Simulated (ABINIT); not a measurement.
# BeSe (F-43m): G0W0 in ABINIT against the wavefunction cutoff in GW

How does the gap of BeSe (F-43m) converge in the wavefunction cutoff in GW?

Main program and level: ABINIT 10.8.3; PBE and many-body steps on it, plane waves.

The database entry behind the starting cell differs from later determinations by our own check (about 1.3 % short), so it need not match the best structure at ambient conditions.

## (1) Set-up

It takes space group F-43m (No. 216, cubic). Conventional cell: a = 5.070 Å, b = 5.070 Å, c = 5.070 Å, α = 90.00°, β = 90.00°, γ = 90.00°. Nearest to Be lie 4 Se at 2.20 Å. Se has 4 Be at 2.20 Å nearest. Farther neighbours and most contacts between anions are not listed.

The cell and positions come from the Crystallography Open Database and are kept as given unless a step says otherwise.

## (2) Screening, 4×4×4 mesh, 28 bands, screening to 106.1 eV

This step: ABINIT 10.8.3; RPA screening on PBE, plane waves, norm-conserving pseudopotentials.

The RPA dielectric matrix is built and inverted for each q.

The input, run.abi:

```
acell 3*1.0 Angstrom
rprim 
  -0.000000000000 2.535000000000 2.535000000000
  2.535000000000 0.000000000000 2.535000000000
  2.535000000000 2.535000000000 -0.000000000000
ntypat 2
znucl 4 34
natom 2
typat 1 2
xred 
  0.000000000000 0.000000000000 0.000000000000
  0.250000000000 0.250000000000 0.250000000000
pp_dirpath "pseudos"
pseudos "Be.upf, Se.upf"
ecut 39
ngkpt 4 4 4
nshiftk 1
shiftk 0 0 0
kptopt 1
chksymbreak 0
istwfk *1
occopt 1
irdwfk 1
optdriver 3
nband 28
ecuteps 3.9
inclvkb 2
awtr 1
symchi 1
ecutwfn 11.7
indata_prefix "in"
outdata_prefix "out"
tmpdata_prefix "tmp"
```

The run is started by

```sh
> OMP_NUM_THREADS=1 mpirun -n 4 abinit run.abi > log
```

The program printed:

```text
.Version 10.8.3 of ABINIT. v10.8.2 released Aug 2026.

 Symmetries : space group F-4 3 m (#216); Bravais cF (face-center cubic)
[... echo of the input left out ...]
== DATASET  1 ==================================================================
-   mpi_nproc: 4, omp_nthreads: 1 (-1 if OMP is not activated)

--- !DatasetInfo
iteration_state: {dtset: 1, }
dimensions: {natom: 2, nkpt: 8, mband: 28, nsppol: 1, nspinor: 1, nspden: 1, mpw: 444, }
cutoff_energies: {ecut:  11.7, pawecutdg:  -1.0, }
electrons: {nelect:   2.00000000E+01, charge:   0.00000000E+00, occopt:   1.00000000E+00, tsmear:   1.00000000E-02, }

 SCREENING: Calculation of the susceptibility and dielectric matrices

 Based on a program developped by R.W. Godby, V. Olevano, G. Onida, and L. Reining.
 Incorporated in ABINIT by V. Olevano, G.-M. Rignanese, and M. Torrent.
.Using double precision arithmetic ; gwpc =  8

[... cell and pseudopotentials left out ...]
--------------------------------------------------------------------------------

 ==== K-mesh for the wavefunctions ====
 Number of points in the irreducible wedge :     8
[... list of points left out ...]
 Together with 24 symmetry operations and time-reversal symmetry
 yields    64 points in the full Brillouin Zone.

 ==== Q-mesh for the screening function ====
 Number of points in the irreducible wedge :     8
[... list of points left out ...]
 Together with 24 symmetry operations and time-reversal symmetry
 yields    64 points in the full Brillouin Zone.

 setmesh: FFT mesh size selected  =    15x   15x   15
          total number of points  =         3375

 vcoul_init : cutoff-mode = AUXILIARY_FUNCTION
 q-points for optical limit:   1
     1)      0.000010    0.000020    0.000030

- screening: taking advantage of time-reversal symmetry
- Maximum band index for partially occupied states nbvw = 10
- Remaining bands to be divided among processors   nbcw = 18
- Number of bands treated by each node ~4

 Number of electrons calculated from density =   18.2722; Expected =   20.0000
 average of density, n =  0.083106
 r_s =    1.4215
 omega_plasma =   27.8081 [eV]

 calculating chi0 at frequencies [eV] :
  1    0.000000E+00    0.000000E+00
  2    0.000000E+00    2.780808E+01

--------------------------------------------------------------------------------
  q-point number  1        q = ( 0.000000, 0.000000, 0.000000) [r.l.u.]
--------------------------------------------------------------------------------
[... chi0 elements left out ...]
 For q-point:  0.000010 0.000020 0.000030
  dielectric constant =   6.9737
  dielectric constant without local fields =   7.9807

  Average fulfillment of the sum rule on Im[epsilon] for q-point    1 :     29.65  [%]
[... wings left out ...]
  q-point number  2        q = ( 0.250000, 0.000000, 0.000000) [r.l.u.]
--------------------------------------------------------------------------------
[... chi0 elements left out ...]
  Average fulfillment of the sum rule on Im[epsilon] for q-point    2 :     63.77  [%]

 [... 6 further q-points ...]
```

Elapsed: 3.2 s, on 4 MPI ranks of Arm Neoverse N1, shared host; peak memory 0.25 GiB; 13 s of CPU time.

Numbers from this step:

```yaml
eps_infinity_with_local_fields_on_this_mesh_along_the_program_s_q_direction: 6.974
the_same_without_local_fields: 7.981
plasma_frequency: 27.81 eV
plane_waves_in_the_screening_matrix: 65
```

Local fields lower ε∞ by 13 %. On a Γ-centred mesh this coarse the value itself is usually too large, while a short band sum pulls it down.

## (3) 11.7 Ha

This step: G0W0 on PBE, plane waves, norm-conserving pseudopotentials.

Edit run.abi of step 2 so:

```diff
@@ -23,8 +23,17 @@
 irdwfk 1
-optdriver 3
+optdriver 4
 nband 28
+gwcalctyp 0
+ecutsigx 11.7
+symsigma 1
+nkptgw 2
+kptgw 
+  0.0000000000 0.0000000000 0.0000000000
+  0.5000000000 0.5000000000 0.0000000000
+bdgw 
+  8 14
+  9 12
 ecuteps 3.9
-inclvkb 2
-awtr 1
-symchi 1
+irdscr 1
+ppmodel 1
 ecutwfn 11.7
```

The program printed:

```text
.Version 10.8.3 of ABINIT. v10.8.2 released Aug 2026.

 Symmetries : space group F-4 3 m (#216); Bravais cF (face-center cubic)
[... echo of the input left out ...]
== DATASET  1 ==================================================================
-   mpi_nproc: 4, omp_nthreads: 1 (-1 if OMP is not activated)

--- !DatasetInfo
iteration_state: {dtset: 1, }
dimensions: {natom: 2, nkpt: 8, mband: 28, nsppol: 1, nspinor: 1, nspden: 1, mpw: 444, }
cutoff_energies: {ecut:  11.7, pawecutdg:  -1.0, }
electrons: {nelect:   2.00000000E+01, charge:   0.00000000E+00, occopt:   1.00000000E+00, tsmear:   1.00000000E-02, }

 SIGMA: Calculation of the GW corrections

 Based on a program developped by R.W. Godby, V. Olevano, G. Onida, and L. Reining.
 Incorporated in ABINIT by V. Olevano, G.-M. Rignanese, and M. Torrent.
.Using double precision arithmetic ; gwpc =  8

[... cell and pseudopotentials left out ...]
--------------------------------------------------------------------------------

 ==== K-mesh for the wavefunctions ====
 Number of points in the irreducible wedge :     8
[... list of points left out ...]
 Together with 24 symmetry operations and time-reversal symmetry
 yields    64 points in the full Brillouin Zone.

 ==== Q-mesh for screening function ====
 Number of points in the irreducible wedge :     8
[... list of points left out ...]
 Together with 24 symmetry operations and time-reversal symmetry
 yields    64 points in the full Brillouin Zone.

 vcoul_init : cutoff-mode = AUXILIARY_FUNCTION
 q-points for optical limit:   1
     1)      0.000010    0.000020    0.000030
 setmesh: FFT mesh size selected  =    24x   24x   24
          total number of points  =        13824

 Number of electrons calculated from density =   18.2722; Expected =   20.0000
 average of density, n =  0.083106
 r_s =    1.4215
 omega_plasma =   27.8081 [eV]

 === KS Band Gaps ===
  >>>> For spin  1
   Minimum direct gap =   4.6980 [eV], located at k-point      :   0.0000  0.0000  0.0000
   Fundamental gap    =   2.5364 [eV], Top of valence bands at :   0.0000  0.0000  0.0000
                                       Bottom of conduction at :   0.5000  0.5000  0.0000
 SIGMA fundamental parameters:
 PLASMON POLE MODEL  1
 number of plane-waves for SigmaX                  411
 number of plane-waves for SigmaC and W             65
 number of plane-waves for wavefunctions           411
 number of bands                                    28
 number of independent spin polarizations            1
 number of spinorial components                      1
 number of k-points in IBZ                           8
 number of q-points in IBZ                           8
 number of symmetry operations                      24
 number of k-points in BZ                           64
 number of q-points in BZ                           64
 number of frequencies for dSigma/dE                 9
 frequency step for dSigma/dE [eV]                0.25
 number of omega for Sigma on real axis              0
 max omega for Sigma on real axis  [eV]           0.00
 zcut for avoiding poles [eV]                     0.10

 EPSILON^-1 parameters (SCR file):
 dimension of the eps^-1 matrix on file             65
 dimension of the eps^-1 matrix used                65
 number of plane-waves for wavefunctions           411
 number of bands                                    28
 number of q-points in IBZ                           8
 number of frequencies                               2
 number of real frequencies                          1
 number of imag frequencies                          1

 matrix elements of self-energy operator (all in [eV])

 Perturbative Calculation

--- !SelfEnergy_ee
iteration_state: {dtset: 1, }
kpoint     : [   0.000,    0.000,    0.000, ]
spin       : 1
KS_gap     :    4.698
QP_gap     :    6.463
Delta_QP_KS:    1.765
data: !SigmaeeData |
     Band     E0 <VxcDFT>   SigX SigC(E0)      Z dSigC/dE  Sig(E)    E-E0       E
        8   4.095 -14.726 -17.989   2.458   0.817  -0.224 -15.383  -0.657   3.437
        9   4.095 -14.726 -17.989   2.458   0.817  -0.224 -15.383  -0.657   3.437
       10   4.095 -14.726 -17.989   2.458   0.817  -0.224 -15.383  -0.657   3.437
       11   8.793 -12.613  -7.539  -3.732   0.825  -0.213 -11.505   1.108   9.900
       12   9.119 -10.703  -5.543  -3.594   0.822  -0.217  -9.416   1.287  10.406
       13   9.119 -10.703  -5.543  -3.594   0.822  -0.217  -9.416   1.287  10.406
       14   9.119 -10.703  -5.543  -3.594   0.822  -0.217  -9.416   1.287  10.406

--- !SelfEnergy_ee
iteration_state: {dtset: 1, }
kpoint     : [   0.500,    0.500,    0.000, ]
spin       : 1
KS_gap     :    5.347
QP_gap     :    6.978
Delta_QP_KS:    1.631
data: !SigmaeeData |
     Band     E0 <VxcDFT>   SigX SigC(E0)      Z dSigC/dE  Sig(E)    E-E0       E
        9   1.285 -13.153 -17.043   2.920   0.803  -0.245 -13.932  -0.780   0.505
       10   1.285 -13.153 -17.043   2.920   0.803  -0.245 -13.932  -0.780   0.505
       11   6.631  -9.495  -5.129  -3.344   0.833  -0.201  -8.644   0.852   7.483
       12   8.295  -9.730  -5.048  -3.405   0.830  -0.205  -8.671   1.059   9.353

== END DATASET(S) ==============================================================
================================================================================

 -outvars: echo values of variables after computation  --------
           etotal      0.0000000000E+00
            nband          28
             nkpt           8
          spgroup         216
 [... the other variables as echoed above ...]

 Calculation completed.
```

It took 2.8 s on 4 MPI ranks; peak memory 0.08 GiB.

This step gave:

```yaml
g0w0_gap_on_the_points_computed: 4.046 eV
starting_gap_on_the_mesh: 2.536 eV
k_of_the_valence_top: 0, 0, 0
k_of_the_conduction_bottom: 0.5, 0.5, 0
z_at_the_valence_top: 0.817
z_at_the_conduction_bottom: 0.833
least_direct_g0w0_gap_on_the_computed_points: 6.463 eV
```

## (4) Screening, 4×4×4 mesh, 28 bands, screening to 106.1 eV

This step: RPA screening on PBE, plane waves, norm-conserving pseudopotentials.

Edit run.abi of step 3 so:

```diff
@@ -23,18 +23,9 @@
 irdwfk 1
-optdriver 4
+optdriver 3
 nband 28
-gwcalctyp 0
-ecutsigx 11.7
-symsigma 1
-nkptgw 2
-kptgw 
-  0.0000000000 0.0000000000 0.0000000000
-  0.5000000000 0.5000000000 0.0000000000
-bdgw 
-  8 14
-  9 12
 ecuteps 3.9
-irdscr 1
-ppmodel 1
-ecutwfn 11.7
+inclvkb 2
+awtr 1
+symchi 1
+ecutwfn 19.5
 indata_prefix "in"
```

The program printed:

```text
.Version 10.8.3 of ABINIT. v10.8.2 released Aug 2026.

 Symmetries : space group F-4 3 m (#216); Bravais cF (face-center cubic)
[... echo of the input left out ...]
== DATASET  1 ==================================================================
-   mpi_nproc: 4, omp_nthreads: 1 (-1 if OMP is not activated)

--- !DatasetInfo
iteration_state: {dtset: 1, }
dimensions: {natom: 2, nkpt: 8, mband: 28, nsppol: 1, nspinor: 1, nspden: 1, mpw: 934, }
cutoff_energies: {ecut:  19.5, pawecutdg:  -1.0, }
electrons: {nelect:   2.00000000E+01, charge:   0.00000000E+00, occopt:   1.00000000E+00, tsmear:   1.00000000E-02, }

 SCREENING: Calculation of the susceptibility and dielectric matrices

 Based on a program developped by R.W. Godby, V. Olevano, G. Onida, and L. Reining.
 Incorporated in ABINIT by V. Olevano, G.-M. Rignanese, and M. Torrent.
.Using double precision arithmetic ; gwpc =  8

[... cell and pseudopotentials left out ...]
--------------------------------------------------------------------------------

 ==== K-mesh for the wavefunctions ====
 Number of points in the irreducible wedge :     8
[... list of points left out ...]
 Together with 24 symmetry operations and time-reversal symmetry
 yields    64 points in the full Brillouin Zone.

 ==== Q-mesh for the screening function ====
 Number of points in the irreducible wedge :     8
[... list of points left out ...]
 Together with 24 symmetry operations and time-reversal symmetry
 yields    64 points in the full Brillouin Zone.

 setmesh: FFT mesh size selected  =    20x   20x   20
          total number of points  =         8000

 vcoul_init : cutoff-mode = AUXILIARY_FUNCTION
 q-points for optical limit:   1
     1)      0.000010    0.000020    0.000030

- screening: taking advantage of time-reversal symmetry
- Maximum band index for partially occupied states nbvw = 10
- Remaining bands to be divided among processors   nbcw = 18
- Number of bands treated by each node ~4

 Number of electrons calculated from density =   19.8387; Expected =   20.0000
 average of density, n =  0.090230
 r_s =    1.3831
 omega_plasma =   28.9755 [eV]

 calculating chi0 at frequencies [eV] :
  1    0.000000E+00    0.000000E+00
  2    0.000000E+00    2.897554E+01

--------------------------------------------------------------------------------
  q-point number  1        q = ( 0.000000, 0.000000, 0.000000) [r.l.u.]
--------------------------------------------------------------------------------
[... chi0 elements left out ...]
 For q-point:  0.000010 0.000020 0.000030
  dielectric constant =   7.0573
  dielectric constant without local fields =   8.0851

  Average fulfillment of the sum rule on Im[epsilon] for q-point    1 :     27.66  [%]
[... wings left out ...]
  q-point number  2        q = ( 0.250000, 0.000000, 0.000000) [r.l.u.]
--------------------------------------------------------------------------------
[... chi0 elements left out ...]
  Average fulfillment of the sum rule on Im[epsilon] for q-point    2 :     43.69  [%]

 [... 6 further q-points ...]
```

The job ended after 4 s (4 MPI ranks; peak memory 0.3 GiB).

This step gave:

```
ε∞ with local fields, on this mesh, along the program's q direction : 7.057
the same without local fields                                       : 8.085
plasma frequency                                                    : 28.98 eV
plane waves in the screening matrix                                 : 65
```

## (5) 19.5 Ha

The self-energy is evaluated for the states that the input lists, and the levels follow from it, in one-shot runs by the linearised quasiparticle equation.

This step: G0W0 on PBE, plane waves, norm-conserving pseudopotentials.

Edit run.abi of step 4 so:

```diff
@@ -23,8 +23,17 @@
 irdwfk 1
-optdriver 3
+optdriver 4
 nband 28
+gwcalctyp 0
+ecutsigx 19.5
+symsigma 1
+nkptgw 2
+kptgw 
+  0.0000000000 0.0000000000 0.0000000000
+  0.5000000000 0.5000000000 0.0000000000
+bdgw 
+  8 14
+  9 12
 ecuteps 3.9
-inclvkb 2
-awtr 1
-symchi 1
+irdscr 1
+ppmodel 1
 ecutwfn 19.5
```

The program printed:

```text
.Version 10.8.3 of ABINIT. v10.8.2 released Aug 2026.

 Symmetries : space group F-4 3 m (#216); Bravais cF (face-center cubic)
[... echo of the input left out ...]
== DATASET  1 ==================================================================
-   mpi_nproc: 4, omp_nthreads: 1 (-1 if OMP is not activated)

--- !DatasetInfo
iteration_state: {dtset: 1, }
dimensions: {natom: 2, nkpt: 8, mband: 28, nsppol: 1, nspinor: 1, nspden: 1, mpw: 934, }
cutoff_energies: {ecut:  19.5, pawecutdg:  -1.0, }
electrons: {nelect:   2.00000000E+01, charge:   0.00000000E+00, occopt:   1.00000000E+00, tsmear:   1.00000000E-02, }

 SIGMA: Calculation of the GW corrections

 Based on a program developped by R.W. Godby, V. Olevano, G. Onida, and L. Reining.
 Incorporated in ABINIT by V. Olevano, G.-M. Rignanese, and M. Torrent.
.Using double precision arithmetic ; gwpc =  8

[... cell and pseudopotentials left out ...]
--------------------------------------------------------------------------------

 ==== K-mesh for the wavefunctions ====
 Number of points in the irreducible wedge :     8
[... list of points left out ...]
 Together with 24 symmetry operations and time-reversal symmetry
 yields    64 points in the full Brillouin Zone.

 ==== Q-mesh for screening function ====
 Number of points in the irreducible wedge :     8
[... list of points left out ...]
 Together with 24 symmetry operations and time-reversal symmetry
 yields    64 points in the full Brillouin Zone.

 vcoul_init : cutoff-mode = AUXILIARY_FUNCTION
 q-points for optical limit:   1
     1)      0.000010    0.000020    0.000030
 setmesh: FFT mesh size selected  =    27x   27x   27
          total number of points  =        19683

 Number of electrons calculated from density =   19.8387; Expected =   20.0000
[...]
number of omega for Sigma on real axis              0
 max omega for Sigma on real axis  [eV]           0.00
 zcut for avoiding poles [eV]                     0.10

 EPSILON^-1 parameters (SCR file):
 dimension of the eps^-1 matrix on file             65
 dimension of the eps^-1 matrix used                65
 number of plane-waves for wavefunctions           893
 number of bands                                    28
 number of q-points in IBZ                           8
 number of frequencies                               2
 number of real frequencies                          1
 number of imag frequencies                          1

 matrix elements of self-energy operator (all in [eV])

 Perturbative Calculation

--- !SelfEnergy_ee
iteration_state: {dtset: 1, }
kpoint     : [   0.000,    0.000,    0.000, ]
spin       : 1
KS_gap     :    4.698
QP_gap     :    6.425
Delta_QP_KS:    1.727
data: !SigmaeeData |
     Band     E0 <VxcDFT>   SigX SigC(E0)      Z dSigC/dE  Sig(E)    E-E0       E
        8   4.095 -14.381 -18.030   2.450   0.816  -0.225 -15.361  -0.979   3.116
        9   4.095 -14.381 -18.030   2.450   0.816  -0.225 -15.361  -0.979   3.116
       10   4.095 -14.381 -18.030   2.450   0.816  -0.225 -15.361  -0.979   3.116
[...]
--- !SelfEnergy_ee
iteration_state: {dtset: 1, }
kpoint     : [   0.500,    0.500,    0.000, ]
spin       : 1
KS_gap     :    5.347
QP_gap     :    7.088
Delta_QP_KS:    1.742
data: !SigmaeeData |
     Band     E0 <VxcDFT>   SigX SigC(E0)      Z dSigC/dE  Sig(E)    E-E0       E
[...]
11   6.631  -9.431  -5.217  -3.366   0.832  -0.202  -8.725   0.705   7.337
       12   8.295 -10.084  -5.408  -3.460   0.827  -0.209  -9.078   1.006   9.301

== END DATASET(S) ==============================================================
================================================================================

 -outvars: echo values of variables after computation  --------
           etotal      0.0000000000E+00
            nband          28
             nkpt           8
          spgroup         216
 [... the other variables as echoed above ...]

 Calculation completed.
```

The job ended after 3 s (4 MPI ranks; peak memory 0.08 GiB; 12 s of CPU time).

This step gave:

```yaml
g0w0_gap_on_the_points_computed: 4.221 eV
starting_gap_on_the_mesh: 2.536 eV
k_of_the_valence_top: 0, 0, 0
k_of_the_conduction_bottom: 0.5, 0.5, 0
z_at_the_valence_top: 0.816
z_at_the_conduction_bottom: 0.832
least_direct_g0w0_gap_on_the_computed_points: 6.425 eV
```

The gap on the mesh goes from 2.54 eV to 4.22 eV, a correction of +1.68 eV.

[end of part 1 of 2]

[Paths, hosts, dates, memory and timing lines, banners, echoed tables and standing remarks are left out of the program output.]

[Logs are printed without paths, hosts, clocks, repeated set-up lines and the standing remarks that a program may print on its own settings, such as how far it seeks lower states.]

[Runs of the session that timed out or met a known fault of the program may be left out.]

[Hosts, paths, dates, database ids (printed as entryN), source tags and the programs' standing remarks are cut or masked in the printed files.]

[G0W0 gaps are taken among the corrected bands and points alone; a level outside them can change the order at an edge.]

[Where the unnamed code stands beside ABINIT at settings called matched, ABINIT's density can come from a denser mesh and the files from another edition; pairs whose starting gaps differed by over 0.03 eV were left out, so agreement reads better than it is.]
